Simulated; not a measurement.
# B_i (void) (0) in a 72-atom cell of AlN (P6_3mc), part 2 of 2

One charge state (0) of a interstitial in AlN (P6_3mc), run in a cell of 72 host atoms with 1 B put in.

Plane-wave PAW DFT, r2SCAN; relaxation and single points of a defect supercell.

So far. Step 2 (Geometry, r2SCAN): Among the atoms that came to bonding distance: N43–B73 1.34 Å (from 2.03).

### 3. Single point

Level of this step: plane-wave PAW DFT, r2SCAN; single point of a neutral defect supercell on the structure relaxed with r2SCAN; PAW set soft_1.

Defect states can disperse in a cell of this size, so the energy is taken again at a 2×2×2 shifted mesh, on the relaxed structure. This run also reports how far each state near the gap is spread, and the spin density at the nuclei.

The sampling is now a 2×2×2 shifted mesh.

q0_M1.point/input.yaml reads:

```yaml
crystal:
  checkpoint: "../q0_M1.relax.run"
  host: checkpoint
basis:
  ecutwfc: 500
  xc_grid: 2
hamiltonian:
  xc: r2scan
  pseudopotentials: { kind: paw, paw: { folder: soft_1 } }
kpoints:
  mp_grid: { grid: [2, 2, 2], shift: [0.5, 0.5, 0.5] }
magnetization:
  spin_polarized: true
  initial_magnetization: 1
  spin_locking: { lock_magnetization: hard }
scf:
  occupations: { method: fermi_dirac, width: 0.01 }
  max_iter: 60
output:
  forces: true
  eigenvalues: true
  charged_corrections:
    epsilon: [4.49, 4.49, 4.72]
    static_epsilon: [8.15, 8.15, 9.65]
    defect_position: [0.666667, 0.666667, 0.345]
  eigenstates: { localisation: true }
  populations: true
  efg: {}
checkpoint:
  read: "../q0_M1.relax.run"
  write: "../q0_M1.point.run"
  compress: false
  write_wavefunctions: false
  write_every: 100000
```

Started as:

```
$ dft run input.yaml --threads 4 --pin off --max-ram 7536MiB --backend cpu --events-out ev --progress --plain --runs-dir out
```

Numbers of over 12 decimals in the logs are rounded to 6 here.

Output:

```text
[...]
crystal.checkpoint: the structure is that of <dir>, a `relax` run, at its step 20: its result, under r2scan at a charge of 0 e; 73 atoms read, 0 with a starting moment; crystal.structure_sha256 for this input is
[...]
Crystal: 73 atoms, lattice volume = 748.907 Å³
Basis set: ecut = 500 eV, 18913 PW (Γ), exchange–correlation on 144×144×150 points (8 copies of the dense FFT grid, shifted against one another)
Bands: 219, of which v1, the nominal top of the filled ones, is band 146 counted from 1 (145 counted from 0)
Symmetry: 1 space group operations
[...]
k-points: 4 of 8 (time reversal used)
[...]
Stability of the state it starts from, as read at its close in the collinear treatment: not read, because the mixer in use, unlike msr1, does not test its closes by its own steps (another_mixer); its run was given moments
Starting moments: Σ|m| = 1 μB on 73 of 73 sites; this step starts from the density that it was given
[...]
SCF iter  12: F=-33575.540000 eV  HF=-33575.540000 eV  |F-HF|=1.75e-10  |Δ(HF+E_count)|=  2.98e-10  Δρ=2.29e-7 (↑2.29e-7 ↓2.27e-7)  dr2=1.02e-9  dr2_τ=1.11e-11  dr2_m=3.57e-11  M=1.000 μB ∫|m|=1.137 μB  ethr=2.07e-12  ⟨swp⟩=3.0  Hψ=3968  notcnv=0
SCF 1 converged in 12 iterations: F = -33575.540000 eV  dr2 = 1.02e-9
[...]
this state was not tested for a lower state beside it, because the mixer in use, unlike msr1, does not test its closes by its own steps (another_mixer; see scf.mixing.algorithm and scf.lower_state_search)
SCF converged after 12 iterations
Magnetization: 1.0000 μB (146.0000 up, 145.0000 down)
Absolute magnetization: 1.1398 μB (∫|ρ↑−ρ↓|, with the PAW one-centre terms)
[...]
Per-site moments (μB) at R_I (Å): [(1.7189705212847124e-5, 0.776286), (0.00150715, 0.771407), (-0.000210675, 0.777251), [... 70 left out ...]
Free energy (F): -33575.540000 eV
[...]
Internal energy: -33575.540000 eV  (E = F + TS)
E sigma→0 (E₀):  -33575.540000 eV
Fermi energy:    10.633250 (↑ 10.633250, ↓ 9.420114) eV
[...]
--- Forces (eV/Å), atoms counted from 1 ---
  atom   1  Al     0.02436306    -0.01693016    -0.01898326
  atom   2  Al    -0.00101367     0.00750679    -0.02083548
  [... 30 atoms left out ...]
  atom  33  Al     0.03787255    -0.02679610    -0.02079034
  [... 1 atom left out ...]
  atom  35  N      0.02950874    -0.02057779     0.01562663
  atom  36  N     -0.03542100     0.05119013     0.03529489
  [... 4 atoms left out ...]
  atom  41  Al     0.00397012     0.00121707    -0.03195365
  [... 16 atoms left out ...]
  atom  58  Al    -0.03061867     0.02907669    -0.02384235
  [... 1 atom left out ...]
  atom  60  N     -0.04687241     0.02508529     0.01671764
  [... 4 atoms left out ...]
  atom  65  Al     0.02519968    -0.01464107    -0.00643382
  atom  66  Al    -0.01454653    -0.05470535    -0.02925618
  atom  67  N      0.06901522    -0.01972025     0.03278741
  [... 5 atoms left out ...]
  atom  73  B      0.05616824     0.05603729     0.04123473
  max |Σ_I F_I| component: 3.09e-2 eV/Å
--- PAW observables at the nuclei: V_zz in 10²¹ V/m², potentials from the cell's mean, atoms counted from 1 ---
  [... 64 lines on atoms farther from the defect left out ...]
  atom  33  Al V_zz =    +0.964294   η = 0.4114   by run symmetry: allowed
            electrostatic potential = -1230.926186 V   contact ρ = 10108.129083 e/Å³   contact ρ_s (e/Å³): all electrons -0.004402, valence -0.004335
  [... 2 lines on atoms farther from the defect left out ...]
  atom  35  N  V_zz =    -0.327823   η = 0.4618   by run symmetry: allowed
[...]
atom  36  N  V_zz =    -1.444333   η = 0.6954   by run symmetry: allowed
[...]
atom  41  Al V_zz =    +0.607112   η = 0.2380   by run symmetry: allowed
[...]
atom  58  Al V_zz =    +0.416808   η = 0.8620   by run symmetry: allowed
[...]
atom  60  N  V_zz =    +0.196344   η = 0.7135   by run symmetry: allowed
[...]
atom  65  Al V_zz =    +0.948232   η = 0.6356   by run symmetry: allowed
[...]
atom  66  Al V_zz =    +3.062363   η = 0.2788   by run symmetry: allowed
[...]
atom  67  N  V_zz =    -0.240452   η = 0.9462   by run symmetry: allowed
[...]
atom  73  B  V_zz =    +4.046569   η = 0.6375   by run symmetry: allowed
[...]
--- Band table (eV; the first three rows and the last of 8) ---
[...]
[... further k-points left out ...]
--- Löwdin populations: 73 sites ---
  site symbol       q [e]    m [muB]
     0     Al      1.8668     0.0001
     1     Al      1.8674     0.0055
  [... 30 atoms left out ...]
    32     Al      1.8565     0.0004
  [... 1 atom left out ...]
    34      N      6.0557     0.0001
    35      N      6.0694     0.0240
  [... 4 atoms left out ...]
    40     Al      1.9835     0.0030
  [... 16 atoms left out ...]
    57     Al      1.8606     0.0009
  [... 1 atom left out ...]
    59      N      6.0675    -0.0002
  [... 4 atoms left out ...]
    64     Al      1.8532    -0.0014
    65     Al      1.8548     0.0614
    66      N      6.0584     0.0216
  [... 5 atoms left out ...]
    72      B      3.3593     0.5480
  spilling = 0.008590 (of n_electrons = 291.000000)
```

Run time: 3.7 min. Hardware: 4 threads of Arm Neoverse V1, shared host; peak memory 4.6 GiB; 14 min of CPU time.

The column dr2 measures how far the density is from self-consistency, as an energy; F and HF (Harris–Foulkes) agree once it is small.

Under r2SCAN at a 2×2×2 shifted mesh the largest force component on this structure is 0.07 eV/Å.

States next to the filling edge at the first k-point, on the run's own zero (eigenstates.tsv). The participation number counts the atoms that a state is spread over, of 73; bands count from 0.

```csv
spin,band,energy (eV),occupation,participation,largest share on,share
down,139,6.501,1.00,34.6,N47,0.06
down,140,6.644,1.00,41.2,N71,0.04
down,141,6.673,1.00,35.1,N44,0.07
down,142,6.697,1.00,34.9,N55,0.06
down,143,6.808,1.00,41.6,N47,0.05
down,144,7.600,1.00,7.1,B73,0.30
down,145,11.259,0.00,4.9,B73,0.42
down,146,11.620,0.00,6.4,B73,0.36
down,147,12.908,0.00,47.6,Al42,0.05
down,148,13.076,0.00,65.0,Al26,0.03
down,149,13.184,0.00,65.0,Al53,0.03
up,140,6.637,1.00,40.9,N71,0.04
up,141,6.665,1.00,36.3,N44,0.06
up,142,6.684,1.00,35.3,N47,0.05
up,143,6.796,1.00,42.3,N47,0.05
up,144,7.348,1.00,8.8,B73,0.25
up,145,10.114,1.00,5.1,B73,0.39
up,146,11.136,0.00,4.7,B73,0.43
up,147,12.897,0.00,48.0,Al42,0.05
up,148,13.056,0.00,65.5,Al26,0.03
up,149,13.157,0.00,65.8,N19,0.02
up,150,13.277,0.00,62.8,Al37,0.03
```

Under r2SCAN at the first k-point of a 2×2×2 shifted mesh, the highest filled state is spin up, spread over 5 of 73 atoms, and the lowest empty one, 1.02 eV above it, is spin up, spread over 5 of 73 atoms.

Löwdin populations of the atoms near the centre, and their excess over far atoms of the same element, which can also hold differences between inequivalent host sites (the log counts sites from 0):

```csv
atom,distance from the centre (Å),electrons,excess
B73,1.76,3.359,-
N35,2.02,6.056,-0.015
Al33,2.04,1.857,-0.003
N67,2.04,6.058,-0.012
Al65,2.05,1.853,-0.006
Al41,2.28,1.984,0.124
Al58,2.37,1.861,0.001
N60,2.39,6.068,-0.003
```

The largest moments in the atoms' spheres: B73 0.10, N43 0.07, N51 0.02, N36 0.02, N67 0.02, N68 0.02 μB.

Contact couplings A = (2/3) μ0 ge μB gN μN ρs / (2S h), for each element's most abundant magnetic isotope:

```csv
atom,isotope,distance from the centre (Å),contact spin density (e/Å³),A (MHz)
Al66,27Al,2.47,0.418,72.3
B73,11B,1.76,0.0893,19.0
N51,14N,3.72,0.255,12.2
Al2,27Al,4.97,0.0697,12.0
Al41,27Al,2.28,-0.0638,-11.0
N67,14N,2.04,0.230,11.0
N43,14N,2.57,0.219,10.5
Al70,27Al,4.03,0.0594,10.3
Al18,27Al,3.91,0.0573,9.9
N36,14N,2.48,0.175,8.4
```

From the caveats of place-levels on the r2SCAN run of this state at a 2×2×2 shifted mesh, each cut to its opening words:

- charge 0 (1 μB): its alignment with the host at atomic sites is doubtful: the mean over the far sites moves by -0.0633 eV from their farther parts to their nearer, more than [...]
- charge 0 (1 μB): its displacements don't fall off away from the defect: farther atoms stand 0.03 Å off the host's places
- charge 0 (1 μB): flagged: stability check not made

### 4. Outcome

* charge: 0
* total moment: 1.00 μB, locked in the input
* energy gained in the first finished relaxation of this state as set up: 6.16 eV, from the start as set up
* largest displacement from the places given at the start: 1.76 Å
* neighbours of B73: N 1.34, Al 1.94, Al 2.12, Al 2.36, Al 2.39, N 2.82 Å
* highest filled state at the first k-point: spin up, spread over 5 of 73 atoms
* lowest empty state at the first k-point: 1.02 eV above it, spin up, spread over 5 of 73 atoms
* largest contact hyperfine coupling: 72 MHz (27Al, Al66)

In words: At charge 0 the cell relaxes by 6.16 eV from its start (a figure that depends in part on that start) in its first finished relaxation; after the last one (r2SCAN) atoms stand up to 1.76 Å from the places given at the start; at the first k-point the highest filled state is spread over 5 of 73 atoms and the lowest empty one lies 1.02 eV above it. place-levels (r2SCAN) holds charge 0 at 1 μB, and puts (+1/0) at 2.87 eV and (0/−1) at 4.03 eV above the valence top, with a gap of 4.88 eV. The energy fell by 6.160 eV from the randomly displaced start; against the sites as typed, B73 ends farthest off, by 1.76 Å, once the mean shift is taken out. B73 ends 1.76 Å from where it was put, so the defect's name tells the start alone. What this leaves open: r2SCAN makes the gap too small and tends to spread out bound carriers.

[Logs are printed without paths, hosts, clocks, repeated set-up lines and the standing remarks that a program may print on its own settings, such as how far it seeks lower states.]

[Hosts, paths, dates, database ids (printed as entryN), source tags and the programs' standing remarks are cut or masked in the printed files.]

[A defect's name tells the site on which it was built; relaxed atoms can leave that site.]

[For some hosts the program warned that the k-mesh of the response run may be too coarse for force constants and the static dielectric constant; such warnings are not shown here.]
